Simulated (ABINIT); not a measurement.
# Calcium (Fm-3m): phonons and their coupling to the electrons, part 5 of 5

Wanted: the coupling constant λ of Calcium (Fm-3m) at ambient pressure.

ABINIT 10.8.3; DFT PBEsol, scalar-relativistic, plane waves, PseudoDojo norm-conserving pseudopotentials.

So far, electron-phonon coupling constant: step 10 (electron-phonon sums) 0.192. Also logarithmic mean frequency weighted by the coupling (K): step 10 174. The relaxed cell has a = 5.457 Å (conventional setting).

### Step 11. Electron-phonon sums

The same sum with Gaussians of 0.14 eV shows how far λ hangs on the way of summing.

Input file eph.abi:

```
# electron-phonon driver
optdriver 7
eph_task 1
getwfk_filepath "nscfo_WFK"
getddb_filepath "all_DDB"
getdvdb_filepath "all_DVDB"
ddb_ngqpt 4 4 4
eph_intmeth 1
eph_fsmear 0.005
eph_fsewin 0.15
symdynmat 0
dipdip 0
dipquad 0
quadquad 0
ph_ngqpt 12 12 12
ph_nqshift 1
ph_qshift 0.0 0.0 0.0
ph_intmeth 1
ph_smear 3.0 meV
ph_ndivsm 8
ph_nqpath 3
ph_qpath 
    0.0 0.0 0.0
    0.5 0.0 0.5
    0.625 0.25 0.625
prtphdos 0

# basis, mesh and filling
ecut 28.0
ngkpt 16 16 16
nshiftk 1
shiftk 0.0 0.0 0.0
istwfk *1
occopt 7
tsmear 0.01
nband 11
nstep 100
diemac 1000000.0
prtebands 0
prtgsr 0

# cell and atoms
acell 3*1.0 Angstrom
rprim 
    0.0 2.728404434 2.728404434
    2.728404434 0.0 2.728404434
    2.728404434 2.728404434 0.0
ntypat 1
znucl 20
natom 1
typat 1
xred 
    0.0 0.0 0.0
pp_dirpath "./pseudo"
pseudos "Ca.upf"
```

Run with:

```
OMP_NUM_THREADS=1 mpirun -n 4 abinit eph.abi > eph.log
```

eph.abo, the main output file:

```text
[banners, grids, parts of the stress and lines that vanish by symmetry left out]
- input  file    -> eph.abi
- output file    -> eph.abo
- root for input  files -> ephi
- root for output files -> epho

 Symmetries : space group Fm -3 m (#225); Bravais cF (face-center cubic)
================================================================================
 Values of the parameters that define the memory need of the present run
     intxc =       0    ionmov =       0      iscf =       7    lmnmax =       6
     lnmax =       6     mgfft =      36  mpssoang =       3    mqgrid =    3001
     natom =       1  nloc_mem =       1    nspden =       1   nspinor =       1
    nsppol =       1      nsym =      48    n1xccc =    2501    ntypat =       1
    occopt =       7   xclevel =       2
-    mband =          11        mffmem =           1         mkmem =          37
       mpw =        1964          nfft =       46656          nkpt =         145
================================================================================
================================================================================

--------------------------------------------------------------------------------
------------- Echo of variables that govern the present computation ------------
--------------------------------------------------------------------------------
-
- outvars: echo of selected default values
-   iomode0 =  0 , fftalg0 =312 , wfoptalg0 =  0
-
- outvars: echo of global parameters not present in the input file
-  max_nthreads =    1
-
 -outvars: echo values of preprocessed input variables --------
            acell      1.8897261259E+00  1.8897261259E+00  1.8897261259E+00 Bohr
              amu      4.00780000E+01
        ddb_ngqpt        4    4    4
           dipdip           0
          dipquad           0
             ecut      2.80000000E+01 Hartree
       eph_fsewin      1.50000000E-01 Hartree
       eph_fsmear      5.00000000E-03 Hartree
      eph_intmeth           1
-          fftalg         312
           istwfk        1    0    0    0    0    0    0    0    1    0
                         0    0    0    0    0    0    0    0    0    0
                         0    0    0    0    0    0    0    0    0    0
                         0    0    0    0    0    0    0    0    0    0
                         0    0    0    0    0    0    0    0    0    0
                       outvar_i_n : Printing only first  50 k-points.
              ixc     -116133
              kpt      0.00000000E+00  0.00000000E+00  0.00000000E+00
                       6.25000000E-02  0.00000000E+00  0.00000000E+00
                       1.25000000E-01  0.00000000E+00  0.00000000E+00
                       1.87500000E-01  0.00000000E+00  0.00000000E+00
                       [...]
                       outvar_i_n : Printing only first  50 k-points.
         kptrlatt       16    0    0      0   16    0      0    0   16
          kptrlen      1.16665540E+02
P           mkmem          37
            natom           1
            nband          11
            ngfft          36      36      36
             nkpt         145
            nstep         100
             nsym          48
           ntypat           1
              occ      2.000000  2.000000  2.000000  2.000000  2.000000  0.000000
                       0.000000  0.000000  0.000000  0.000000  0.000000
                       2.000000  2.000000  2.000000  2.000000  2.000000  0.000000
                       0.000000  0.000000  0.000000  0.000000  0.000000
                       [...]
                       prtocc : prtvol=0, do not print more k-points.
           occopt           7
        optdriver           7
       ph_intmeth        1
        ph_ndivsm           8
         ph_ngqpt       12   12   12
        ph_nqpath           3
         ph_smear      1.10247967E-04 Hartree
        prtebands           0
           prtgsr           0
         prtphdos           0
         quadquad           0
            rprim      0.0000000000E+00  2.7284044340E+00  2.7284044340E+00
                       2.7284044340E+00  0.0000000000E+00  2.7284044340E+00
                       2.7284044340E+00  2.7284044340E+00  0.0000000000E+00
          spgroup         225
        symdynmat        0
           symrel      1  0  0   0  1  0   0  0  1      -1  0  0   0 -1  0   0  0 -1
                       0 -1  1   0 -1  0   1 -1  0       0  1 -1   0  1  0  -1  1  0
                      -1  0  0  -1  0  1  -1  1  0       1  0  0   1  0 -1   1 -1  0
                       0  1 -1   1  0 -1   0  0 -1       0 -1  1  -1  0  1   0  0  1
                       [...]
            typat      1
              wtk        0.00024    0.00195    0.00195    0.00195    0.00195    0.00195
                         0.00195    0.00195    0.00098    0.00146    0.00586    0.00586
                         0.00586    0.00586    0.00586    0.00586    0.00586    0.00586
                         0.00586    0.00586    0.00586    0.00586    0.00586    0.00293
                       [...]
                       outvars : Printing only first  50 k-points.
            znucl       20.00000

================================================================================

 chkinp: Checking input parameters for consistency.

================================================================================
== DATASET  1 ==================================================================
-   mpi_nproc: 4, omp_nthreads: 1 (-1 if OMP is not activated)

--- !DatasetInfo
iteration_state: {dtset: 1, }
dimensions: {natom: 1, nkpt: 145, mband: 11, nsppol: 1, nspinor: 1, nspden: 1, mpw: 1964, }
cutoff_energies: {ecut:  28.0, pawecutdg:  -1.0, }
electrons: {nelect:   1.00000000E+01, charge:   0.00000000E+00, occopt:   7.00000000E+00, tsmear:   1.00000000E-02, }
meta: {optdriver: 7, eph_task: 1, }
...

 mkfilename: getwfk from: nscfo_WFK

 mkfilename: getddb from: all_DDB

 mkfilename: getdvdb from: all_DVDB

- Reading GS states from WFK file: nscfo_WFK
- Reading DDB from file: all_DDB
- Reading DVDB from file: all_DVDB

  ==== Info on the Cryst% object ====
 Real(R)+Recip(G) space primitive vectors, cartesian coordinates (Bohr,Bohr^-1):
 R(1)=  0.0000000  5.1559371  5.1559371  G(1)= -0.0969756  0.0969756  0.0969756
 R(2)=  5.1559371  0.0000000  5.1559371  G(2)=  0.0969756 -0.0969756  0.0969756
 R(3)=  5.1559371  5.1559371  0.0000000  G(3)=  0.0969756  0.0969756 -0.0969756
 Unit cell volume ucvol=  2.7412765E+02 bohr^3
 Angles (23,13,12)=  6.00000000E+01  6.00000000E+01  6.00000000E+01 degrees
 Time-reversal symmetry is present
 Reduced atomic positions [iatom, xred, symbol]:
    1)    0.0000000  0.0000000  0.0000000  Ca

 DDB file with 8 blocks has been read.
- Cannot find dielectric tensor and Born effective charges in DDB file: all_DDB
 Values initialized with zeros.
- Cannot find quadrupole tensor in DDB file: all_DDB
 Values initialized with zeros.
       Homogeneous q point set in the B.Z.
 Grid q points  :       64
  1)   0.00000000E+00  0.00000000E+00  0.00000000E+00
  2)   2.50000000E-01  0.00000000E+00  0.00000000E+00
  3)   5.00000000E-01  0.00000000E+00  0.00000000E+00
  4)  -2.50000000E-01  0.00000000E+00  0.00000000E+00
  5)   0.00000000E+00  2.50000000E-01  0.00000000E+00
  6)   2.50000000E-01  2.50000000E-01  0.00000000E+00
  7)   5.00000000E-01  2.50000000E-01  0.00000000E+00
  8)  -2.50000000E-01  2.50000000E-01  0.00000000E+00
  9)   0.00000000E+00  5.00000000E-01  0.00000000E+00
 10)   2.50000000E-01  5.00000000E-01  0.00000000E+00
 11)   5.00000000E-01  5.00000000E-01  0.00000000E+00
 12)  -2.50000000E-01  5.00000000E-01  0.00000000E+00
 13)   0.00000000E+00 -2.50000000E-01  0.00000000E+00
 14)   2.50000000E-01 -2.50000000E-01  0.00000000E+00
[...]
58)   2.50000000E-01  5.00000000E-01 -2.50000000E-01
 59)   5.00000000E-01  5.00000000E-01 -2.50000000E-01
 60)  -2.50000000E-01  5.00000000E-01 -2.50000000E-01
 61)   0.00000000E+00 -2.50000000E-01 -2.50000000E-01
 62)   2.50000000E-01 -2.50000000E-01 -2.50000000E-01
 63)   5.00000000E-01 -2.50000000E-01 -2.50000000E-01
 64)  -2.50000000E-01 -2.50000000E-01 -2.50000000E-01

 The interatomic forces have been obtained

--- Pseudopotential description ------------------------------------------------
- pspini: atom type   1  psp file is ./pseudo/Ca.upf

   1.24610100E+02                                ecore*ucvol(ha*bohr**3)
--------------------------------------------------------------------------------

 Linear tetrahedron method.
 Mesh step:  10.0 (meV) with npts: 5692
 From emin: -41.6 to emax:  15.3 (eV)
 Number of k-points in the IBZ: 145
 Fermi level:   3.97478187E+00 (eV)
 Total electron DOS at Fermi level in states/eV:   1.28401394E+00
 Total number of electrons at eF:   10.0

- Writing electron DOS to file: epho_EDOS

 ==== Fermi surface info ====
 FS integration done with gaussian method and broadening:  0.1 (meV)
 Total number of k-points in the full mesh: 4096
 For spin: 1
    Number of BZ k-points close to the Fermi surface: 4096 [100.0 %]
    Maximum number of bands crossing the Fermi level: 6
    min band: 5
    Max band: 10

 q-point =    0.000000E+00    0.000000E+00    0.000000E+00
 Mode number    Frequency (Ha)  Linewidth (Ha)  Lambda(q,n)
    1        0.000000E+00    0.000000E+00    0.000000E+00
    2        0.000000E+00    0.000000E+00    0.000000E+00
    3        0.000000E+00    0.000000E+00    0.000000E+00

 q-point =    2.500000E-01    0.000000E+00    0.000000E+00
 Mode number    Frequency (Ha)  Linewidth (Ha)  Lambda(q,n)
    1        2.446675E-04    5.770155E-07    8.781417E-02
    2        2.446675E-04    5.770124E-07    8.781371E-02
    3        5.354736E-04    2.506367E-06    7.963396E-02

 q-point =    5.000000E-01    0.000000E+00    0.000000E+00
 Mode number    Frequency (Ha)  Linewidth (Ha)  Lambda(q,n)
    1        3.539463E-04    1.792664E-07    1.303628E-02
    2        3.539463E-04    1.792721E-07    1.303670E-02
    3        7.158922E-04    3.387168E-06    6.021035E-02

 q-point =    2.500000E-01    2.500000E-01    0.000000E+00
 Mode number    Frequency (Ha)  Linewidth (Ha)  Lambda(q,n)
    1        4.184210E-04    1.506185E-07    7.837565E-03
    2        4.184210E-04    1.506185E-07    7.837564E-03
    3        5.142070E-04    1.367013E-06    4.710060E-02

 q-point =    5.000000E-01    2.500000E-01    0.000000E+00
 Mode number    Frequency (Ha)  Linewidth (Ha)  Lambda(q,n)
    1        4.878800E-04    4.208004E-07    1.610571E-02
    2        5.417090E-04    4.649713E-07    1.443523E-02
[...]
q-point =   -2.500000E-01    2.500000E-01    0.000000E+00
 Mode number    Frequency (Ha)  Linewidth (Ha)  Lambda(q,n)
[...]
3        6.338229E-04    6.569276E-06    1.489743E-01

 q-point =    5.000000E-01    5.000000E-01    0.000000E+00
 Mode number    Frequency (Ha)  Linewidth (Ha)  Lambda(q,n)
    1        5.954213E-04    1.631605E-07    4.192721E-03
    2        5.954213E-04    1.631605E-07    4.192721E-03
    3        7.763846E-04    1.770117E-06    2.675333E-02

 q-point =   -2.500000E-01    5.000000E-01    2.500000E-01
 Mode number    Frequency (Ha)  Linewidth (Ha)  Lambda(q,n)
    1        5.026035E-04    7.491890E-07    2.701906E-02
    2        6.915598E-04    4.143950E-07    7.893775E-03
    3        6.915598E-04    4.144089E-07    7.894040E-03

 lambda=   0.1199

== END DATASET(S) ==============================================================
================================================================================

 -outvars: echo values of variables after computation
            acell      1.8897261259E+00  1.8897261259E+00  1.8897261259E+00 Bohr
           etotal      0.0000000000E+00
            fcart      0.0000000000E+00  0.0000000000E+00  0.0000000000E+00
           strten      0.0000000000E+00  0.0000000000E+00  0.0000000000E+00
================================================================================
```

Elapsed: 2.2 min, on 4 MPI ranks of Arm Neoverse V1, shared host; 8.7 min of CPU time.

This step gave:

| Item | Value |
| --- | --- |
| electron-phonon coupling constant | 0.1199 |
| logarithmic mean frequency weighted by the coupling | 149.8 K |

Couplings of single modes at the solved wavevectors; frequencies and widths converted from Hartree. Mode couplings:

| q (fractions) | mode | frequency (cm⁻¹) | lambda | linewidth (GHz) |
| --- | --- | --- | --- | --- |
| 0.25 0 0 | 1 | 53.7 | 0.0878 | 3.8 |
| 0.25 0 0 | 2 | 53.7 | 0.0878 | 3.8 |
| 0.25 0 0 | 3 | 117.5 | 0.0796 | 16.49 |
| 0.5 0 0 | 1 | 77.7 | 0.013 | 1.18 |
| 0.5 0 0 | 2 | 77.7 | 0.013 | 1.18 |
| 0.5 0 0 | 3 | 157.1 | 0.0602 | 22.29 |
| 0.25 0.25 0 | 1 | 91.8 | 0.0078 | 0.99 |
| 0.25 0.25 0 | 2 | 91.8 | 0.0078 | 0.99 |
| 0.25 0.25 0 | 3 | 112.9 | 0.0471 | 8.99 |
| 0.5 0.25 0 | 1 | 107.1 | 0.0161 | 2.77 |
| 0.5 0.25 0 | 2 | 118.9 | 0.0144 | 3.06 |
| 0.5 0.25 0 | 3 | 156.3 | 0.0427 | 15.64 |
| -0.25 0.25 0 | 1 | 75.1 | 0.0803 | 6.79 |
| -0.25 0.25 0 | 2 | 125 | 0.003 | 0.69 |
| -0.25 0.25 0 | 3 | 139.1 | 0.149 | 43.22 |
| 0.5 0.5 0 | 1 | 130.7 | 0.0042 | 1.07 |
| 0.5 0.5 0 | 2 | 130.7 | 0.0042 | 1.07 |
| 0.5 0.5 0 | 3 | 170.4 | 0.0268 | 11.65 |
| -0.25 0.5 0.25 | 1 | 110.3 | 0.027 | 4.93 |
| -0.25 0.5 0.25 | 2 | 151.8 | 0.0079 | 2.73 |
| -0.25 0.5 0.25 | 3 | 151.8 | 0.0079 | 2.73 |

ω_log is not in the output file: it is worked out here from the mode couplings with the weights of the stars. The run also writes an interpolated α²F; it is smeared by 3 meV, which distorts soft spectra, and is not used here.

λ sums to 0.12 on the q mesh, where the acoustic modes at Γ count as zero, against 0.19 by tetrahedra; the strongest single coupling, 0.15, is that of mode 3 at q = (-0.25 0.25 0).

### Step 12. Coupling on the Fermi surface

The same sum with Gaussians of 0.27 eV shows how far λ hangs on the way of summing.

eph.abi, as its differences from that of step 11:

```diff
@@ -8,3 +8,3 @@
 eph_intmeth 1
-eph_fsmear 0.005
+eph_fsmear 0.01
 eph_fsewin 0.15
```

eph.abo, the main output file:

```text
[banners, grids, parts of the stress and lines that vanish by symmetry left out]
- input  file    -> eph.abi
- output file    -> eph.abo
- root for input  files -> ephi
[...]
Symmetries : space group Fm -3 m (#225); Bravais cF (face-center cubic)
[...]
mpw =        1964          nfft =       46656          nkpt =         145
[...]
== DATASET  1 ==================================================================
[...]
cutoff_energies: {ecut:  28.0, pawecutdg:  -1.0, }
[...]
Total number of k-points in the full mesh: 4096
[...]
lambda=   0.1142
[...]
fcart      0.0000000000E+00  0.0000000000E+00  0.0000000000E+00
           strten      0.0000000000E+00  0.0000000000E+00  0.0000000000E+00
================================================================================

[key lines of the parts left out:]
Fermi level:   3.97478187E+00 (eV)
```

Run time: 2.2 min. Hardware: 4 MPI ranks; 8.7 min of CPU time.

Numbers from this step:

- electron-phonon coupling constant: 0.1142
- logarithmic mean frequency weighted by the coupling: 142.3 K

Couplings of single modes at the solved wavevectors; frequencies and widths converted from Hartree. Mode couplings:

| q (fractions) | mode | frequency (cm⁻¹) | lambda | linewidth (GHz) |
| --- | --- | --- | --- | --- |
| 0.25 0 0 | 1 | 53.7 | 0.0983 | 4.25 |
| 0.25 0 0 | 2 | 53.7 | 0.0983 | 4.25 |
| 0.25 0 0 | 3 | 117.5 | 0.0674 | 13.97 |
| 0.5 0 0 | 1 | 77.7 | 0.0379 | 3.43 |
| 0.5 0 0 | 2 | 77.7 | 0.0379 | 3.43 |
| 0.5 0 0 | 3 | 157.1 | 0.0565 | 20.91 |
| 0.25 0.25 0 | 1 | 91.8 | 0.0189 | 2.39 |
| 0.25 0.25 0 | 2 | 91.8 | 0.0189 | 2.39 |
| 0.25 0.25 0 | 3 | 112.9 | 0.0586 | 11.19 |
| 0.5 0.25 0 | 1 | 107.1 | 0.0194 | 3.34 |
| 0.5 0.25 0 | 2 | 118.9 | 0.0229 | 4.86 |
| 0.5 0.25 0 | 3 | 156.3 | 0.0343 | 12.56 |
| -0.25 0.25 0 | 1 | 75.1 | 0.0607 | 5.14 |
| -0.25 0.25 0 | 2 | 125 | 0.0107 | 2.51 |
| -0.25 0.25 0 | 3 | 139.1 | 0.0768 | 22.29 |
| 0.5 0.5 0 | 1 | 130.7 | 0.0073 | 1.88 |
| 0.5 0.5 0 | 2 | 130.7 | 0.0073 | 1.88 |
| 0.5 0.5 0 | 3 | 170.4 | 0.027 | 11.75 |
| -0.25 0.5 0.25 | 1 | 110.3 | 0.0307 | 5.59 |
| -0.25 0.5 0.25 | 2 | 151.8 | 0.0135 | 4.68 |
| -0.25 0.5 0.25 | 3 | 151.8 | 0.0135 | 4.68 |

ω_log is not in the output file: it is worked out here from the mode couplings with the weights of the stars. The run also writes an interpolated α²F; it is smeared by 3 meV, which distorts soft spectra, and is not used here.

λ sums to 0.11 on the q mesh, where the acoustic modes at Γ count as zero, against 0.19 by tetrahedra; the strongest single coupling, 0.098, is that of mode 1 at q = (0.25 0 0).

### Step 13. The ways of summing compared

On a dense enough mesh, tetrahedra and narrow Gaussians give the same coupling.

λ by way of summing:

| Fermi-surface sums | lambda (q mesh) | ω_log (K) | CPU time (s) |
| --- | --- | --- | --- |
| tetrahedra | 0.1919 | 174 | 171.5 |
| Gaussian 0.005 Ha | 0.1199 | 149.8 | 522.1 |
| Gaussian 0.01 Ha | 0.1142 | 142.3 | 521.1 |

An estimate of Tc was made after this but is left out, as negligible.

On the q mesh λ spans 0.11 to 0.19, the two Gaussian sums agreeing with each other and not with the tetrahedra, so it is not settled.

### Step 14. Summary of results

* space group after relaxation: Fm-3m
* volume per atom: 40.6 Å³
* q mesh: 4×4×4
* lowest mode on the q mesh (acoustic ones at the zone centre apart): 53.6 cm⁻¹
* zero-point energy per atom: 21.2 meV
* heat capacity at 300 K: 24.3 J/(mol atoms K)
* vibrational entropy at 300 K: 41.5 J/(mol atoms K)
* electron-phonon coupling constant: 0.192
* logarithmic mean frequency weighted by the coupling: 174 K
* density of states at the Fermi level: 1.28 states/eV/cell
* imaginary modes on the q mesh: none

What this shows: These meshes don't fix the electron-phonon coupling of Calcium (Fm-3m): λ on the q mesh runs from 0.11 to 0.19 with the way of summing, weak coupling throughout. Calcium (Fm-3m) is dynamically stable on the 4×4×4 mesh; its spectrum reaches 170 cm⁻¹. The base run prints -0.38 GPa, mostly the error of a finite basis; the relaxation, with a smoothed and higher cutoff, had brought the cell to rest. These are harmonic frequencies at zero temperature: anharmonic shifts and linewidths and thermal expansion are left out. In a metal the frequencies hang on the k mesh and the smearing, most of all near Kohn anomalies. The relaxed cell is 7 % smaller in volume than the measured one, and all results belong to that cell.

[Host names and launcher messages were left out of these logs when they were recorded.]

[Logs are printed without paths, hosts, clocks, repeated set-up lines and the standing remarks that a program may print on its own settings, such as how far it seeks lower states.]

[Hosts, paths, dates, database ids (printed as entryN), source tags and the programs' standing remarks are cut or masked in the printed files.]
